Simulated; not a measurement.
# HgS (P3_221): the PBE gap against the k mesh of the density

How far can the k mesh of the density be lowered for the gap of HgS (P3_221)?

Calculated with an electronic-structure code; DFT, PBE, plane waves, PAW.

## 1. The structure

It takes space group P3_221 (No. 154, trigonal). Conventional cell: a = 4.431 Å, b = 4.431 Å, c = 9.746 Å, α = 90.00°, β = 90.00°, γ = 120.00°. Nearest to Hg lie 2 S at 2.39 Å. S has 2 Hg at 2.39 Å nearest. Farther neighbours and most contacts between anions are not listed.

The cell and positions are those that the Materials Project relaxed with its own functionals (PBE, PBE+U or r2SCAN), kept fixed. Spin-orbit coupling is left out unless a step names it. The default PAW set here is soft_2. Its files were made with PBE.

## 2. k mesh of the density: 3×3×1

File input.yaml:

```yaml
crystal:
  lattice:
    - [4.4307081365, 0.0, 0.0]
    - [-2.2153540683, 3.837105803, 0.0]
    - [0.0, 0.0, 9.745591]
  atoms:
    - { symbol: Hg, position: [0.24155, 0.0, 0.66666667] }
    - { symbol: Hg, position: [0.75845, 0.75845, 0.0] }
    - { symbol: Hg, position: [0.0, 0.24155, 0.33333333] }
    - { symbol: S, position: [0.543488, 0.0, 0.16666667] }
    - { symbol: S, position: [0.456512, 0.456512, 0.5] }
    - { symbol: S, position: [0.0, 0.543488, 0.83333333] }
kpoints:
  mp_grid: { grid: [3, 3, 1] }
  band_path:
    path:
      - [0.0, 0.0, 0.0]
      - [0.5, 0.0, 0.0]
      - [0.33333333, 0.33333333, 0.0]
      - [0.0, 0.0, 0.5]
      - [0.5, 0.0, 0.5]
      - [0.33333333, 0.33333333, 0.5]
      - [0.0, 0.0, 0.3]
    npoints: 1
hamiltonian:
  xc: pbe
scf:
  occupations: { method: fixed }
  n_extra_bands: 6
output:
  eigenvalues: true
```

Started as:

```bash
dft run input.yaml --threads 3 --pin off --max-ram 64512MiB --backend cuda --events-out ev --progress --plain --runs-dir out --devices 1 --max-vram 24GiB  # rebuilt from the run's record
```

Numbers of over 12 decimals in the logs are rounded to 6 here.

What it wrote:

```text
scf.n_extra_bands = 6 over 39 filled bands (N_el = 78.0): the run solves 45 bands
GPUs: using 1 of 1 available (devices: 1).
Engine: dft, x86_64-unknown-linux-gnu
Pseudopotentials: kind: paw
Pseudopotential: Hg, paw, valence charge 20, recommended cutoff 420 eV (normal), Hg.paw
Pseudopotential: S, paw, valence charge 6, recommended cutoff 420 eV (normal), S.paw
Functional definition: PBE
  parameter kappa = 0.804
  parameter beta = 0.066725
  exchange = pbe_x(kappa = kappa, mu = beta*pi^2/3)
  correlation = pbe_c(beta = beta)
device memory: the entry about to start is reckoned to put 3.4 GiB on a device that reports 69.7 GiB free (of which the cap on the GPU budget leaves the run 24.0 GiB)
GPU FFT provider: cuFFT
GPU libraries: cuBLAS 13.8.2, cuFFT 12.4.0, cuSOLVER 12.3.4
Crystal: 6 atoms, lattice volume = 165.686 Å³
Basis set: ecut = 420 eV, 3267 PW (Γ)
Bands: 45, of which v1, the nominal top of the filled ones, is band 39 counted from 1 (38 counted from 0)
Symmetry: 6 space group operations
Space group: P3221 (ITA 154), of the structure as read, at distance tolerance 5.5e-5 Å
k-points: 3 of 9 (time reversal used)
Non-local potential: Hg, projectors of the file, l = 0: 3, l = 1: 2, l = 2: 2, l = 3: 1
Non-local potential: S, projectors of the file, l = 0: 2, l = 1: 2, l = 2: 2
PAW form: soft (Blöchl's): semilocal exchange-correlation on the pseudo side does not see the compensation charge
PAW one-centre angular grid: Hg, 590 points (default); XC on 64 Gauss nodes
PAW one-centre angular grid: S, 110 points (default); XC on 64 Gauss nodes
Initial density: superposition of atomic densities (neutral atoms: chi_scale 0, normalization atom), corrected by the library's trained network
Initial wavefunctions: pseudopotential atomic-orbital guess
GPU buffer pool allocated for 64800 grid points (all kernels)
GPU transforms: local potential and band sums: pruned to the plane-wave sphere, on 30×30×72
Functional: x = pbe(κ = 0.804, μ = 0.219515), c = pbe(β = 0.066725)
SCF iter   1: F=—  HF=-44147.353444 eV  |F-HF|=—  |Δ(HF+E_count)|=         —  Δρ=1.79e-3  dr2=7.50e-3  ethr=1.77e-3  ⟨swp⟩=5.0  Hψ=521  notcnv=0  defer=10
preconditioner: auto → Resta (q_TF=auto, 2.406 Å⁻¹)  ε∞=6.2  [insulator: Δε(μ)=1.714 eV  Ē_g=9.306 eV  n_scr=36 (ndim 8)  ℏωp=21.2 eV  f_vac=0.078  ε∞_Penn≈6.2]
SCF iter   2: F=—  HF=-44147.352398 eV  |F-HF|=—  |Δ(HF+E_count)|=   1.05e-3  Δρ=8.47e-4  dr2=1.34e-3  ethr=9.61e-6  ⟨swp⟩=2.3  Hψ=249  notcnv=0  defer=11
SCF iter   3: F=—  HF=-44147.353114 eV  |F-HF|=—  |Δ(HF+E_count)|=   7.16e-4  Δρ=2.21e-4  dr2=8.70e-5  ethr=1.72e-6  ⟨swp⟩=2.0  Hψ=199  notcnv=0  defer=10
SCF iter   4: F=—  HF=-44147.353630 eV  |F-HF|=—  |Δ(HF+E_count)|=   5.16e-4  Δρ=5.52e-5  dr2=6.19e-6  ethr=1.12e-7  ⟨swp⟩=2.7  Hψ=202  notcnv=0  defer=9
SCF iter   5: F=—  HF=-44147.353634 eV  |F-HF|=—  |Δ(HF+E_count)|=   3.76e-6  Δρ=1.93e-5  dr2=7.36e-7  ethr=7.93e-9  ⟨swp⟩=2.3  Hψ=202  notcnv=0  defer=9
SCF iter   6: F=-44147.353635 eV  HF=-44147.353635 eV  |F-HF|=6.82e-8  |Δ(HF+E_count)|=   8.86e-7  Δρ=5.07e-6  dr2=5.69e-8  ethr=1.28e-10  ⟨swp⟩=9.7  Hψ=507  notcnv=0
SCF 1 converged in 6 iterations: F = -44147.353635 eV  dr2 = 5.69e-8
[...]
device memory: the entry about to start is reckoned to put 2.5 GiB on a device that reports 68.5 GiB free (of which the cap on the GPU budget leaves the run 24.0 GiB)
NSCF: frozen V_eff on 7 k-points
SCF converged after 6 iterations
Free energy (F): -44147.353635 eV
Harris-Foulkes:  -44147.353635 eV  (|F-HF|=6.82e-8)
Internal energy: -44147.353635 eV  (E = F + TS)
E sigma→0 (E₀):  -44147.353635 eV
Fermi energy:    6.500284 eV
--- Per-component energies (eV) ---
  E_band       = -1584.256601
  E_kinetic    = 2125.434049
  E_local      = -10643.985848  (includes V_loc(G=0)·N_el)
  E_nonlocal   = 303.271043
  E_hartree    = 4506.851322
  E_xc         = -949.431304
  E_vxc        = -1044.671635  (∫ρ·V_xc dr)
  E_paw        = -31633.513179  (= ΣΔE_a)
  E_vpaw       = -1338.004352  (= ΣTr[D̂ρ^β])
  E_aug_tail   = 0.002785  (compensation charges beyond the density's cutoff)
  E_ewald      = -7855.982503
  E_smearing   = -0.000000  (= −TS)
  E_closure    = -0.000000  (closes the sum)
  Σ components = -44147.353635   (vs F -44147.353635, Δ=0.00e0)
--- Band table (eV) ---
  k-point 0: bands = [... 35 lower, 5.3007, 6.4118, 6.5003, 6.5003, 8.1965, 9.9486, 9.9486, 11.1767, ... 2 higher]
  k-point 1: bands = [... 35 lower, 5.0894, 5.6638, 6.0590, 6.2565, 9.1518, 9.5481, 10.1177, 10.2889, ... 2 higher]
  k-point 2: bands = [... 35 lower, 4.3932, 5.7322, 5.9411, 5.9411, 9.3493, 9.4876, 9.4876, 11.7367, ... 2 higher]
```

Wall time 2.3 s (1 × NVIDIA H100 80GB HBM3 (shared by 3 runs) with 3 threads of AMD EPYC 7R13 (Zen 3), shared host); peak memory 0.94 GiB; 2.5 s of CPU time.

In the SCF lines HF is the Harris–Foulkes energy and dr2 the Hartree energy of the density residual, in eV; the loop may stop once dr2 is under the threshold and the program's other checks hold. Hψ counts applications of the Hamiltonian.

This step gave:

```yaml
gap: 1.669 eV
valence_top_at: k = (0.000, 0.000, 0.300)
conduction_bottom_at: Γ
least_direct_gap: 1.696 eV
```

The gap is indirect, with the least direct gap 0.03 eV higher.

## 3. k mesh of the density: 6×6×2 (the default)

input.yaml, the sections that differ from step 2:

```yaml
kpoints:
  mp_grid: { grid: [6, 6, 2] }
  band_path:
    path:
      - [[0.0, 0.0, 0.0], [0.5, 0.0, 0.0], [0.33333333, 0.33333333, 0.0], [0.0, 0.0, 0.0], [0.0, 0.0, 0.5], [0.5, 0.0, 0.5], [0.33333333, 0.33333333, 0.5], [0.0, 0.0, 0.5]]
      - [[0.5, 0.0, 0.5], [0.5, 0.0, 0.0]]
      - [[0.33333333, 0.33333333, 0.5], [0.33333333, 0.33333333, 0.0]]
    npoints: 10
scf:
  occupations: { method: fermi_dirac, width: 0.02 }
  n_extra_bands: 6
output:
  eigenvalues: true
  write_density: true
  write_potential: true
  elf: true
  volumetric_format: npy
# crystal, hamiltonian: as in step 2
```

What it wrote:

```text
[...]
GPUs: using 1 of 1 available (devices: 1).
[...]
GPU FFT provider: cuFFT
GPU libraries: cuBLAS 13.8.2, cuFFT 12.4.0, cuSOLVER 12.3.4
Crystal: 6 atoms, lattice volume = 165.686 Å³
Basis set: ecut = 420 eV, 3267 PW (Γ)
Bands: 45, of which v1, the nominal top of the filled ones, is band 39 counted from 1 (38 counted from 0)
[... 1 set-up line as in the run before ...]
[...]
--- Band table (eV; the first three rows and the last of 14) ---
  k-point 0: bands = [... 35 lower, 5.2782, 6.3829, 6.4735, 6.4735, 8.1823, 9.9375, 9.9375, 11.1694, ... 2 higher]
  k-point 1: bands = [... 35 lower, 5.3499, 6.4197, 6.4852, 6.4852, 8.9604, 8.9604, 9.7233, 11.0331, ... 2 higher]
  k-point 2: bands = [... 35 lower, 5.4353, 5.9977, 6.2245, 6.4198, 8.5454, 10.0499, 10.2839, 10.7930, ... 2 higher]
  k-point 13: bands = [... 35 lower, 4.7753, 5.1984, 5.1984, 5.9864, 9.5588, 9.9224, 9.9224, 11.3951, ... 2 higher]
[key lines of the parts left out:]
SCF converged after 6 iterations
Free energy (F): -44147.461770 eV
Fermi energy:    7.346603 eV
```

Wall time 5.4 s (1 × NVIDIA H100 80GB HBM3 (shared by 3 runs) with 3 threads); peak memory 1 GiB.

Numbers from this step:

```yaml
gap: 1.681 eV
valence_top_at: k = (0.000, 0.000, 0.300)
conduction_bottom_at: Γ
least_direct_gap: 1.709 eV
```

The gap is 1.681 eV, +0.012 eV from the run before at this level.

## 4. k mesh of the density: 12×12×4

input.yaml, the sections that differ from step 3:

```yaml
kpoints:
  mp_grid: { grid: [12, 12, 4] }
  band_path:
    path:
      - [0.0, 0.0, 0.0]
      - [0.5, 0.0, 0.0]
      - [0.33333333, 0.33333333, 0.0]
      - [0.0, 0.0, 0.5]
      - [0.5, 0.0, 0.5]
      - [0.33333333, 0.33333333, 0.5]
      - [0.0, 0.0, 0.3]
    npoints: 1
scf:
  occupations: { method: fixed }
  n_extra_bands: 6
output:
  eigenvalues: true
# crystal, hamiltonian: as in step 3
```

What it wrote:

```text
[...]
GPUs: using 1 of 1 available (devices: 1).
[...]
GPU FFT provider: cuFFT
GPU libraries: cuBLAS 13.8.2, cuFFT 12.4.0, cuSOLVER 12.3.4
Crystal: 6 atoms, lattice volume = 165.686 Å³
Basis set: ecut = 420 eV, 3267 PW (Γ)
Bands: 45, of which v1, the nominal top of the filled ones, is band 39 counted from 1 (38 counted from 0)
[... 1 set-up line as in the run before ...]
[...]
--- Band table (eV; the first three rows and the last of 69) ---
  k-point 0: bands = [... 35 lower, 5.2779, 6.3824, 6.4731, 6.4731, 8.1821, 9.9373, 9.9373, 11.1693, ... 2 higher]
  k-point 1: bands = [... 35 lower, 5.3178, 6.4235, 6.4361, 6.4996, 8.4066, 9.5715, 9.8446, 11.0093, ... 2 higher]
  k-point 2: bands = [... 35 lower, 5.3496, 6.4193, 6.4848, 6.4848, 8.9601, 8.9601, 9.7232, 11.0328, ... 2 higher]
  k-point 68: bands = [... 35 lower, 4.7751, 5.1980, 5.1980, 5.9860, 9.5586, 9.9222, 9.9222, 11.3949, ... 2 higher]
[key lines of the parts left out:]
SCF converged after 6 iterations
Free energy (F): -44147.462987 eV
Fermi energy:    6.499588 eV
```

Wall time 3.3 s (1 × NVIDIA H100 80GB HBM3 (shared by 3 runs) with 3 threads); peak memory 0.97 GiB; 5.3 s of CPU time.

Numbers from this step:

* gap: 1.681 eV
* valence top at: k = (0.000, 0.000, 0.300)
* conduction bottom at: Γ
* least direct gap: 1.709 eV

The gap is 1.681 eV, as in the run before at this level.

## 5. The series

Differences are against the last row; a negative gap means that bands overlap, and a run with a band path holds that path's time. Times are wall times on 1 × NVIDIA H100 80GB HBM3 (shared by 3 runs) with 3 threads of AMD EPYC 7R13 (Zen 3), shared host, good to a factor of about two.

```tsv
k mesh of the density	gap (eV)	direct gap (eV)	gap error (eV)	energy error (meV/atom)	irreducible k	time
3×3×1	1.669	1.696	−0.012	+18.2	3	2.3 s
6×6×2	1.681	1.709	−0.0002	+0.2	14	5.4 s
12×12×4	1.681	1.709	+0.000	+0.0	69	3.3 s
```

## 6. Summary of results

```yaml
3x3x1: 1.669 eV
6x6x2: 1.681 eV
12x12x4: 1.681 eV
```

What this shows: The gap holds to 0.02 eV from 3×3×1 on, the cheapest setting tried. At 3×3×1 the gap is off by −0.012 eV and the energy by +18 meV/atom. The gap is read over the mesh and added points near the edges, so meshes differ mainly through the density and, for a hybrid, the exchange operator.

[Paths, hosts, dates, memory and timing lines, banners, echoed tables and standing remarks are left out of the program output.]

[Logs are printed without paths, hosts, clocks, repeated set-up lines and the standing remarks that a program may print on its own settings, such as how far it seeks lower states.]

[Runs of the session that timed out or met a known fault of the program may be left out.]

[Cells called generated may have been cut or substituted from an entry of the Crystallography Open Database or the Materials Project.]

[Hosts, paths, dates, database ids (printed as entryN), source tags and the programs' standing remarks are cut or masked in the printed files.]
